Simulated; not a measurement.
## Si3NiP4: what the settings do to the optical spectrum

How far do the settings move the optical read-outs of Si3NiP4?

Main program and level: unnamed code; DFT, PBEsol+U, plane-wave PAW, default files, scalar-relativistic, independent-particle optical response without local fields.

### Step 1. Starting point

The structure is tetragonal, space group I-42m (No. 121). The conventional cell has a = 5.160 Å, b = 5.160 Å, c = 10.350 Å, α = 90.00°, β = 90.00°, γ = 90.00°. Nearest to Ni lie 4 P at 2.16 Å. Nearest to P lie 1 Ni at 2.16 Å and 3 Si at 2.24 to 2.28 Å. Nearest to Si lie 4 P at 2.28 Å. Nearest to Si lie 4 P at 2.24 Å. Farther neighbours are not listed.

As a file:

```cif
data_structure
_symmetry_space_group_name_H-M 'P 1'
_symmetry_Int_Tables_number 1
_cell_length_a 6.3319
_cell_length_b 6.3319
_cell_length_c 6.3319
_cell_angle_alpha 131.911
_cell_angle_beta 131.911
_cell_angle_gamma 70.370
_cell_volume 137.78
loop_
_atom_site_label
_atom_site_type_symbol
_atom_site_fract_x
_atom_site_fract_y
_atom_site_fract_z
_atom_site_occupancy
Ni1 Ni 0.00000 0.00000 0.00000 1
P2 P 0.36140 0.36140 0.48560 1
P3 P 0.12420 0.63860 0.00000 1
P4 P 0.87580 0.87580 0.51440 1
P5 P 0.63860 0.12420 0.00000 1
Si6 Si 0.75000 0.25000 0.50000 1
Si7 Si 0.25000 0.75000 0.50000 1
Si8 Si 0.50000 0.50000 0.00000 1
```

### Step 2. Spectrum

With the density converged, the vertical transitions are summed over the zone.

Contents of input.yaml:

```yaml
crystal:
  lattice:
    - [-2.5799, 2.5799, 5.175]
    - [2.5799, -2.5799, 5.175]
    - [2.5799, 2.5799, -5.175]
  atoms:
    - { symbol: Ni, position: [0.0, 0.0, 0.0] }
    - { symbol: P, position: [0.3614, 0.3614, 0.4856] }
    - { symbol: P, position: [0.1242, 0.6386, 0.0] }
    - { symbol: P, position: [0.8758, 0.8758, 0.5144] }
    - { symbol: P, position: [0.6386, 0.1242, 0.0] }
    - { symbol: Si, position: [0.75, 0.25, 0.5] }
    - { symbol: Si, position: [0.25, 0.75, 0.5] }
    - { symbol: Si, position: [0.5, 0.5, 0.0] }
kpoints:
  mp_grid: { grid: [6, 6, 6] }
scf:
  occupations: { method: gaussian, width: 0.02 }
hamiltonian:
  xc: pbesol
  pseudopotentials: { kind: paw }
  hubbard: [{ species: Ni, l: d, u_eff: 6.2 }]
output:
  optics:
    e_range: [0, 20]
    de: 0.05
    sigma: 0.1
    nscf_kmesh: { grid: [8, 8, 8] }
    bands: { spectra_wanted_up_to: 20 }
```

On the command line:

```
$ dft run input.yaml --threads 8 --pin off --max-ram 16384MiB --backend cpu --events-out ev --progress --plain --runs-dir out
```

Numbers of over 12 decimals in the logs are rounded to 6 here.

Log:

```text
[...]
Crystal: 8 atoms, lattice volume = 137.777 Å³
Basis set: ecut = 420 eV, 2705 PW (Γ)
Bands: 33, of which v1, the nominal top of the filled ones, is band 25 counted from 1 (24 counted from 0)
[...]
Space group: I-42m (ITA 121), of the structure as read, at distance tolerance 5.2e-5 Å
k-points: 30 of 216 (time reversal used)
[...]
preconditioner: auto → Resta (q_TF=auto, 2.304 Å⁻¹)  ε∞=5.8  [insulator: Δε(μ)=1.252 eV  Ē_g=9.372 eV  σ=0.020 eV  W_gap=1.00  n_scr=30 (ndim 8)  ℏωp=20.5 eV  f_vac=0.000  D(μ)=0.00/eV (n_scr^D=0)  ε∞_Penn≈5.8]
[...]
SCF 1 converged in 17 iterations: F = -10629.247552 eV  dr2 = 9.72e-12
[...]
SCF converged after 17 iterations
Free energy (F): -10629.247552 eV
[...]
Fermi energy:    8.721586 eV
[...]
(head of the table of spectra)
# eps_inf(xx yy zz) = 16.450749 16.450749 17.627564
# eps_inf_bands = all
# eps_inf_summed_bands(xx yy zz) = 16.415447 16.415447 17.592295
# eps_inf_completed(xx yy zz) = 16.450749 16.450749 17.627564
# k_sum = mesh_cells
# eps2_relative_error = 0.0007
# eps_inf_relative_error = 0.0037
# f_sum_n_eff(xx yy zz) = 32.546436 32.546436 32.539262 of n_electrons = 50.000000
# f_sum_n_eff_momentum_only(xx yy zz) = 36.421679 36.421679 36.433044
# n_bands = 86
# n_bands_set_by = photon_energy
# valid_up_to_ev = 23.224108
# evaluated_top_ev = 126.500000
# all_electron_strengths = true
# band_completion = completed
# lanczos_steps = 12
# wanted_up_to_ev = 20.000000
# change_inside_cells = 0.0004 (estimated)
```

Wall time 93 s (8 threads of Arm Neoverse V1, shared host); peak memory 2.7 GiB.

Read-outs, printed or worked out from the files:

| Property | Result |
| --- | --- |
| electronic dielectric constant ε∞, mean over x, y and z (by symmetry where fewer were run) | 16.84 |
| absorption onset, first axis (α over 10⁴ cm⁻¹, or the direct gap if that lies higher) | 0.8943 eV |
| main peak of Im epsilon, first axis | 2.744 eV |
| photocurrent from vertical transitions in a film 500 nm thick on a perfect mirror (two passes), AM1.5G, no front reflection, all carriers collected | 52.34 mA/cm² |
| least direct gap on the mesh | 0.5873 eV |
| bands summed | 86 |
| spectra valid up to | 23.22 eV |
| program's estimate of the k-sum error in Im epsilon | 0.07 % |
| electrons in the f-sum | 32.55 |

The Im ε has structure finer than the step of the table below, so its rows give means over 0.5 eV, whole bins alone (the curve runs from 0 to 20 eV). Peaks (eV: height): E ∥ x or y 2.75: 22.5, 4.05: 19.1; E ∥ z 3.10: 33.8, 4.90: 17.1.

The Im ε by photon energy; means over each step:

```csv
photon energy (eV),E ∥ x or y,E ∥ z
0.5,0.0734,0.0360
1.0,1.14,1.10
1.5,5.13,6.22
2.0,9.06,10.6
2.5,17.5,21.2
3.0,20.2,31.0
3.5,16.0,17.5
4.0,17.6,9.56
4.5,17.9,10.8
5.0,16.1,16.1
5.5,13.8,15.4
6.0,10.5,12.7
6.5,8.12,7.78
7.0,5.91,5.67
7.5,4.80,4.70
8.0,3.85,3.86
8.5,3.14,2.89
9.0,2.42,2.15
9.5,2.11,1.84
10.0,1.74,1.62
10.5,1.39,1.35
11.0,1.09,1.20
11.5,1.05,1.05
12.0,0.957,0.919
12.5,0.821,0.890
13.0,0.714,0.818
13.5,0.683,0.746
14.0,0.585,0.644
14.5,0.548,0.555
15.0,0.508,0.517
15.5,0.459,0.432
16.0,0.427,0.398
16.5,0.392,0.345
17.0,0.337,0.315
17.5,0.324,0.319
18.0,0.287,0.287
18.5,0.260,0.258
19.0,0.236,0.230
19.5,0.209,0.210
```

### Step 3. Functional LDA

The cell stays as it is, so only the potential changes with the functional.

This step: DFT, LDA+U, plane-wave PAW, default files, scalar-relativistic, independent-particle optical response without local fields.

Edit input.yaml of step 2 so:

```diff
@@ -19,3 +19,3 @@
 hamiltonian:
-  xc: pbesol
+  xc: lda
   pseudopotentials: { kind: paw }
```

Log:

```text
[...]
Crystal: 8 atoms, lattice volume = 137.777 Å³
Basis set: ecut = 420 eV, 2705 PW (Γ)
Bands: 33, of which v1, the nominal top of the filled ones, is band 25 counted from 1 (24 counted from 0)
[...]
k-points: 30 of 216 (time reversal used)
[...]
SCF 1 converged in 15 iterations: F = -10502.941619 eV  dr2 = 3.72e-12
[...]
SCF converged after 15 iterations
Free energy (F): -10502.941619 eV
[...]
Fermi energy:    8.580306 eV
[...]
(head of the table of spectra)
# eps_inf(xx yy zz) = 16.559992 16.559992 17.791966
# eps_inf_bands = all
# eps_inf_summed_bands(xx yy zz) = 16.524300 16.524300 17.756308
# eps_inf_completed(xx yy zz) = 16.559992 16.559992 17.791966
# k_sum = mesh_cells
# eps2_relative_error = 0.0007
# eps_inf_relative_error = 0.0037
# f_sum_n_eff(xx yy zz) = 32.413610 32.413610 32.406824 of n_electrons = 50.000000
# f_sum_n_eff_momentum_only(xx yy zz) = 36.514747 36.514747 36.526319
# n_bands = 86
# n_bands_set_by = photon_energy
# valid_up_to_ev = 23.119467
# evaluated_top_ev = 125.900000
# all_electron_strengths = true
# band_completion = completed
# lanczos_steps = 12
# wanted_up_to_ev = 20.000000
# change_inside_cells = 0.0004 (estimated)
```

Run time: 93 s. Hardware: 8 threads; peak memory 2.7 GiB.

Read-outs, printed or worked out from the files:

```
electronic dielectric constant ε∞, mean over x, y and z (by symmetry where fewer were run)                                                          : 16.97
absorption onset, first axis (α over 10⁴ cm⁻¹, or the direct gap if that lies higher)                                                               : 0.8918 eV
main peak of Im epsilon, first axis                                                                                                                 : 2.730 eV
photocurrent from vertical transitions in a film 500 nm thick on a perfect mirror (two passes), AM1.5G, no front reflection, all carriers collected : 52.53 mA/cm²
least direct gap on the mesh                                                                                                                        : 0.5843 eV
spectra valid up to                                                                                                                                 : 23.12 eV
electrons in the f-sum                                                                                                                              : 32.41
```

The Im ε, E ∥ x or y has structure finer than the step of the table below, so its rows give means over 0.5 eV, whole bins alone (the curve runs from 0 to 20 eV). Peaks (eV: height): base run 2.75: 22.5, 4.05: 19.1; functional LDA 2.75: 22.4, 4.05: 19.3.

The runs together, line E ∥ x or y. Im ε, E ∥ x or y against photon energy; means over each step:

```csv
photon energy (eV),base run,functional LDA
0.5,0.0734,0.0746
1.0,1.14,1.18
1.5,5.13,5.27
2.0,9.06,9.29
2.5,17.5,18.2
3.0,20.2,19.9
3.5,16.0,16.0
4.0,17.6,17.8
4.5,17.9,17.9
5.0,16.1,16.0
5.5,13.8,13.6
6.0,10.5,10.3
6.5,8.12,7.98
7.0,5.91,5.80
7.5,4.80,4.74
8.0,3.85,3.81
8.5,3.14,3.12
9.0,2.42,2.40
9.5,2.11,2.09
10.0,1.74,1.73
10.5,1.39,1.37
11.0,1.09,1.08
11.5,1.05,1.04
12.0,0.957,0.955
12.5,0.821,0.818
13.0,0.714,0.712
13.5,0.683,0.681
14.0,0.585,0.582
14.5,0.548,0.546
15.0,0.508,0.506
15.5,0.459,0.460
16.0,0.427,0.426
16.5,0.392,0.391
17.0,0.337,0.337
17.5,0.324,0.323
18.0,0.287,0.286
18.5,0.260,0.260
19.0,0.236,0.235
19.5,0.209,0.208
```

ε∞ goes from 16.8 to 17.0, the least direct gap goes from 0.587 to 0.584 eV, the onset goes from 0.894 to 0.892 eV and the main peak goes from 2.74 to 2.73 eV, at about the same cost.

### Step 4. No Hubbard U

A Hubbard U on the d or f shell pushes filled and empty states of that shell apart.

This step: DFT, PBEsol, plane-wave PAW, default files, scalar-relativistic, independent-particle optical response without local fields.

Edit input.yaml of step 3 so:

```diff
@@ -17,7 +17,6 @@
 scf:
-  occupations: { method: gaussian, width: 0.02 }
+  occupations: { method: fixed }
 hamiltonian:
-  xc: lda
+  xc: pbesol
   pseudopotentials: { kind: paw }
-  hubbard: [{ species: Ni, l: d, u_eff: 6.2 }]
 output:
```

Log:

```text
[...]
Crystal: 8 atoms, lattice volume = 137.777 Å³
Basis set: ecut = 420 eV, 2705 PW (Γ)
Bands: 33, of which v1, the nominal top of the filled ones, is band 25 counted from 1 (24 counted from 0)
[...]
k-points: 30 of 216 (time reversal used)
[...]
SCF 1 converged in 12 iterations: F = -10631.893783 eV  dr2 = 1.17e-12
[...]
SCF converged after 12 iterations
Free energy (F): -10631.893783 eV
[...]
Fermi energy:    8.758854 eV
[...]
(head of the table of spectra)
# eps_inf(xx yy zz) = 18.890998 18.890998 20.018476
# eps_inf_bands = all
# eps_inf_summed_bands(xx yy zz) = 18.856894 18.856894 19.984399
# eps_inf_completed(xx yy zz) = 18.890998 18.890998 20.018476
# k_sum = mesh_cells
# eps2_relative_error = 0.0007
# eps_inf_relative_error = 0.0037
# f_sum_n_eff(xx yy zz) = 32.488426 32.488426 32.481964 of n_electrons = 50.000000
# f_sum_n_eff_momentum_only(xx yy zz) = 36.801826 36.801826 36.818267
# n_bands = 86
# n_bands_set_by = photon_energy
# valid_up_to_ev = 23.001766
# evaluated_top_ev = 128.350000
# all_electron_strengths = true
# band_completion = completed
# lanczos_steps = 12
# wanted_up_to_ev = 20.000000
# change_inside_cells = 0.0005 (estimated)
```

Wall time 85 s (8 threads); peak memory 2.5 GiB; 11 min of CPU time.

Read-outs, printed or worked out from the files:

- electronic dielectric constant ε∞, mean over x, y and z (by symmetry where fewer were run): 19.27
- absorption onset, first axis (α over 10⁴ cm⁻¹, or the direct gap if that lies higher): 0.7528 eV
- main peak of Im epsilon, first axis: 2.476 eV
- photocurrent from vertical transitions in a film 500 nm thick on a perfect mirror (two passes), AM1.5G, no front reflection, all carriers collected: 58.42 mA/cm²
- least direct gap on the mesh: 0.5035 eV
- spectra valid up to: 23.00 eV
- electrons in the f-sum: 32.49

The Im ε, E ∥ x or y has structure finer than the step of the table below, so its rows give means over 0.5 eV, whole bins alone (the curve runs from 0 to 20 eV). Peaks (eV: height): base run 2.75: 22.5, 4.05: 19.1; no Hubbard U 2.50: 25.3, 4.60: 18.3.

The runs together, line E ∥ x or y. Im ε, E ∥ x or y against photon energy; means over each step:

```csv
photon energy (eV),base run,no Hubbard U
0.5,0.0734,0.326
1.0,1.14,2.70
1.5,5.13,9.89
2.0,9.06,13.3
2.5,17.5,23.8
3.0,20.2,18.1
3.5,16.0,14.5
4.0,17.6,14.0
4.5,17.9,15.8
5.0,16.1,17.2
5.5,13.8,14.0
6.0,10.5,11.0
6.5,8.12,8.02
7.0,5.91,6.14
7.5,4.80,4.76
8.0,3.85,3.79
8.5,3.14,2.92
9.0,2.42,2.37
9.5,2.11,2.07
10.0,1.74,1.66
10.5,1.39,1.44
11.0,1.09,1.22
11.5,1.05,1.05
12.0,0.957,0.945
12.5,0.821,0.782
13.0,0.714,0.706
13.5,0.683,0.663
14.0,0.585,0.579
14.5,0.548,0.533
15.0,0.508,0.490
15.5,0.459,0.449
16.0,0.427,0.409
16.5,0.392,0.360
17.0,0.337,0.318
17.5,0.324,0.294
18.0,0.287,0.267
18.5,0.260,0.239
19.0,0.236,0.211
19.5,0.209,0.192
```

ε∞ goes from 16.8 to 19.3, the least direct gap goes from 0.587 to 0.504 eV, the onset goes from 0.894 to 0.753 eV and the main peak goes from 2.74 to 2.48 eV, at about the same cost.

### Step 5. Norm-conserving files

Norm-conserving potentials need a higher cutoff and treat the core region otherwise than PAW, so they check the potentials.

This step: DFT, PBEsol+U, plane waves, norm-conserving files, scalar-relativistic, independent-particle optical response without local fields.

Edit input.yaml of step 4 so:

```diff
@@ -17,6 +17,7 @@
 scf:
-  occupations: { method: fixed }
+  occupations: { method: gaussian, width: 0.02 }
 hamiltonian:
   xc: pbesol
-  pseudopotentials: { kind: paw }
+  pseudopotentials: { kind: nc }
+  hubbard: [{ species: Ni, l: d, u_eff: 6.2 }]
 output:
```

Log:

```text
[...]
Crystal: 8 atoms, lattice volume = 137.777 Å³
Basis set: ecut = 1333.357926 eV, 15323 PW (Γ)
Bands: 33, of which v1, the nominal top of the filled ones, is band 25 counted from 1 (24 counted from 0)
[...]
k-points: 30 of 216 (time reversal used)
[...]
SCF 1 converged in 10 iterations: F = -5660.456409 eV  dr2 = 6.73e-8
[...]
SCF converged after 10 iterations
Free energy (F): -5660.456409 eV
[...]
Fermi energy:    8.739239 eV
[...]
(head of the table of spectra)
# eps_inf(xx yy zz) = 16.443968 16.443968 17.633870
# eps_inf_bands = all
# eps_inf_summed_bands(xx yy zz) = 16.410893 16.410893 17.600811
# eps_inf_completed(xx yy zz) = 16.443968 16.443968 17.633870
# k_sum = mesh_cells
# eps2_relative_error = 0.0007
# eps_inf_relative_error = 0.0037
# f_sum_n_eff(xx yy zz) = 32.611988 32.611988 32.602790 of n_electrons = 50.000000
# f_sum_n_eff_momentum_only(xx yy zz) = 41.000333 41.000333 40.985939
# n_bands = 86
# n_bands_set_by = photon_energy
# valid_up_to_ev = 23.235183
# evaluated_top_ev = 126.500000
# band_completion = completed
# lanczos_steps = 21
# wanted_up_to_ev = 20.000000
# change_inside_cells = 0.0004 (estimated)
```

The job ended after 5.1 min (8 threads; peak memory 5.2 GiB).

Numbers from this step:

- electronic dielectric constant ε∞, mean over x, y and z (by symmetry where fewer were run): 16.84
- absorption onset, first axis (α over 10⁴ cm⁻¹, or the direct gap if that lies higher): 0.8912 eV
- main peak of Im epsilon, first axis: 2.745 eV
- photocurrent from vertical transitions in a film 500 nm thick on a perfect mirror (two passes), AM1.5G, no front reflection, all carriers collected: 52.43 mA/cm²
- least direct gap on the mesh: 0.5832 eV
- spectra valid up to: 23.24 eV
- electrons in the f-sum: 32.61

The Im ε, E ∥ x or y has structure finer than the step of the table below, so its rows give means over 1 eV, whole bins alone (the curve runs from 0 to 20 eV). Peaks (eV: height): base run 2.8: 22.5, 4.0: 19.1; norm-conserving files 2.8: 22.4, 4.0: 19.3.

The runs together, line E ∥ x or y. Table of Im ε, E ∥ x or y by photon energy; means over each step:

```csv
photon energy (eV),base run,norm-conserving files
1,1.36,1.37
2,9.83,9.81
3,19.2,19.2
4,17.4,17.4
5,16.3,16.3
6,10.7,10.6
7,6.01,6.00
8,3.91,3.92
9,2.50,2.52
10,1.75,1.76
11,1.14,1.15
12,0.958,0.964
13,0.727,0.731
14,0.600,0.605
15,0.504,0.510
16,0.430,0.436
17,0.346,0.349
18,0.288,0.291
19,0.236,0.237
```

ε∞ stays at 16.8, the least direct gap goes from 0.587 to 0.583 eV, the onset goes from 0.894 to 0.891 eV and the main peak hardly moves (2.744 to 2.745 eV), at 3.3 times the base run's time.

### Step 6. The ladder

Times are for 8 threads of Arm Neoverse V1, shared host. Results by setting:

```csv
no.,run,"electronic dielectric constant ε∞, mean over x, y and z (by symmetry where fewer were run)","absorption onset, first axis (α over 10⁴ cm⁻¹, or the direct gap if that lies higher) (eV)",least direct gap on the mesh (eV),"main peak of Im epsilon, first axis (eV)",time,memory (GiB)
1,spectrum,16.84,0.8943,0.5873,2.744,93 s,2.7
2,functional LDA,16.97,0.8918,0.5843,2.730,93 s,2.7
3,no Hubbard U,19.27,0.7528,0.5035,2.476,85 s,2.5
4,norm-conserving files,16.84,0.8912,0.5832,2.745,5.1 min,5.2
```

### Step 7. Results

```json
{
 "electronic dielectric constant ε∞, mean over x, y and z (by symmetry where fewer were run) (independent particles)": "16.8",
 "absorption onset, first axis (α over 10⁴ cm⁻¹, or the direct gap if that lies higher)": "0.894 eV",
 "main peak of Im epsilon, first axis": "2.74 eV",
 "photocurrent from vertical transitions in a film 500 nm thick on a perfect mirror (two passes), AM1.5G, no front reflection, all carriers collected": "52.3 mA/cm²"
}
```

What this shows: ε∞ moves most in “no Hubbard U” (+14 %). It changes by under 1 % in “functional LDA” and “norm-conserving files”. The absorption coefficient passes 10⁴ cm⁻¹ at 0.89 eV, in the infrared, so it absorbs across the visible. Across the runs of step 6 the electronic dielectric constant ε∞, mean over x, y and z (by symmetry where fewer were run) runs from 16.8 (norm-conserving files) to 19.3 (no Hubbard U), while the wall time spans a factor of 3.6. Excitons and phonon-assisted transitions are missing, and so are local fields. In the base run ε includes the program's bounded estimate of what the bands above those summed add. The run has no spin polarisation. A start with parallel moments lost them; other magnetic orders weren't tried.

[Logs are printed without paths, hosts, clocks, repeated set-up lines and the standing remarks that a program may print on its own settings, such as how far it seeks lower states.]

[Hosts, paths, dates, database ids (printed as entryN), source tags and the programs' standing remarks are cut or masked in the printed files.]
